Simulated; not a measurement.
# Series on liquid Mg44Si45Fe11 (at. %), by temperature

How do cells made at different temperatures differ in energy, pressure, forces and cost?

Computed with an electronic-structure code: Kohn-Sham DFT, PBEsol, PAW (set soft_2). Every run is a single point, with the atoms held where the recipe put them (cutoff of the plane-wave runs 420 eV, gaussian smearing of 0.05 eV, spin polarised).

First member: 62 atoms (27 Mg, 28 Si, 7 Fe) placed at random at 2.32 g/cm³, melted at 2000 K for 10 ps at fixed volume with the MEAM Al-Si-Mg-Cu-Fe potential (Jelinek et al., Phys. Rev. B 85, 245102 (2012)). Snapshot at the end of a hold of 10 ps at 1280 K and zero pressure.

Last member: 62 atoms (27 Mg, 28 Si, 7 Fe) placed at random at 2.32 g/cm³, melted at 2000 K for 10 ps at fixed volume with the MEAM Al-Si-Mg-Cu-Fe potential (Jelinek et al., Phys. Rev. B 85, 245102 (2012)). Snapshot at the end of a hold of 10 ps at 1800 K and zero pressure.

The members:

| temperature (K) | reduced formula | atoms | valence electrons | k-mesh | basis | density (g/cm³) |
| --- | --- | --- | --- | --- | --- | --- |
| 1280 | Mg27Fe7Si28 | 62 | 494 | 1×1×1 | plane waves | 2.01 |
| 1400 | Mg27Fe7Si28 | 62 | 494 | 1×1×1 | plane waves | 1.89 |
| 1500 | Mg27Fe7Si28 | 62 | 494 | 1×1×1 | plane waves | 2.05 |
| 1650 | Mg27Fe7Si28 | 62 | 494 | 1×1×1 | plane waves | 1.68 |
| 1800 | Mg27Fe7Si28 | 62 | 494 | 1×1×1 | plane waves | 2.00 |

Each cell is one sample from a classical run, so sample-to-sample scatter enters every column; pressures lack the kinetic term.

The input of the first member, without its atom lines; other members have their own cell and atoms, and may differ in mesh, basis and outputs:

```yaml
crystal:
  lattice:
    - [11.47776, 0.0, 0.0]
    - [0.0, 11.47776, 0.0]
    - [0.0, 0.0, 11.47776]
  atoms:
    [... 62 lines ...]
magnetization:
  spin_polarized: true
kpoints:
  mp_grid: { grid: [1, 1, 1] }
hamiltonian:
  xc: pbesol
scf:
  occupations: { method: gaussian, width: 0.05 }
  lower_state_search: "off"
output:
  forces: true
  stress: true
  populations: true
  dos:
    method: { smearing: { sigma: 0.15 } }
    de: 0.1
    projected: { site_lists: { Fe: [Fe], Mg: [Mg], Si: [Si] } }
  eigenvalues: true
  write_density: true
  write_potential: true
  volumetric_format: npy
```

**Question.** How do the results, the time and the memory go along the series?

Results:

| temperature (K) | energy less the first member's (meV/atom) | pressure (GPa) | r.m.s. force (eV/Å) | moment (μB) |
| --- | --- | --- | --- | --- |
| 1280 | 0.0 | -5.86 | 0.553 | 10.3 |
| 1400 | 93.3 | -5.36 | 0.695 | 11.6 |
| 1500 | -16.2 | -4.00 | 0.605 | 10.5 |
| 1650 | 147.2 | -5.28 | 0.546 | 12.3 |
| 1800 | 69.7 | -3.58 | 0.783 | 11.5 |

Cost on 8 threads of Arm Neoverse V1, shared host:

| temperature (K) | atoms | basis | k-mesh | SCF cycles | time | host memory (GiB) |
| --- | --- | --- | --- | --- | --- | --- |
| 1280 | 62 | plane waves | 1×1×1 | 71 | 67 s | 2.8 |
| 1400 | 62 | plane waves | 1×1×1 | 63 | 66 s | 2.9 |
| 1500 | 62 | plane waves | 1×1×1 | 57 | 57 s | 2.7 |
| 1650 | 62 | plane waves | 1×1×1 | 64 | 76 s | 3.4 |
| 1800 | 62 | plane waves | 1×1×1 | 54 | 53 s | 2.8 |

Times include the outputs that each run asked for, on hosts shared with other jobs.

**Reading.** The energy against the first member is lowest at 1500 K (-16.2 meV/atom) and highest at 1650 K (147.2 meV/atom), with no steady trend; each member is a single configuration. The density spans 1.68 to 2.05 g/cm³, so the columns mix its effect with that of the temperature. The pressure is lowest at 1280 K (-5.9 GPa) and highest at 1800 K (-3.6 GPa), rising overall but not at every step. The r.m.s. force lies between 0.55 and 0.78 eV/Å, with no steady trend. All of the 5 members have partly filled levels at the Fermi energy, where the frontier levels stand at most 0.057 eV apart and the tails of the smearing reach across.

**Limits.** In the spin-polarised runs the search for a state of lower energy was switched off. The network of bonds at the start is that of the classical potential that made the cell, and needn't be the one that DFT or experiment would give. The moments were started parallel, whereas the real liquid is a paramagnet at this temperature. The cells aren't relaxed by DFT, which could reorder their energies. The starting order of the moments was set by the recipe and needn't be the real material's.

[Logs are printed without paths, hosts, clocks, repeated set-up lines and the standing remarks that a program may print on its own settings, such as how far it seeks lower states.]

[Hosts, paths, dates, database ids (printed as entryN), source tags and the programs' standing remarks are cut or masked in the printed files.]
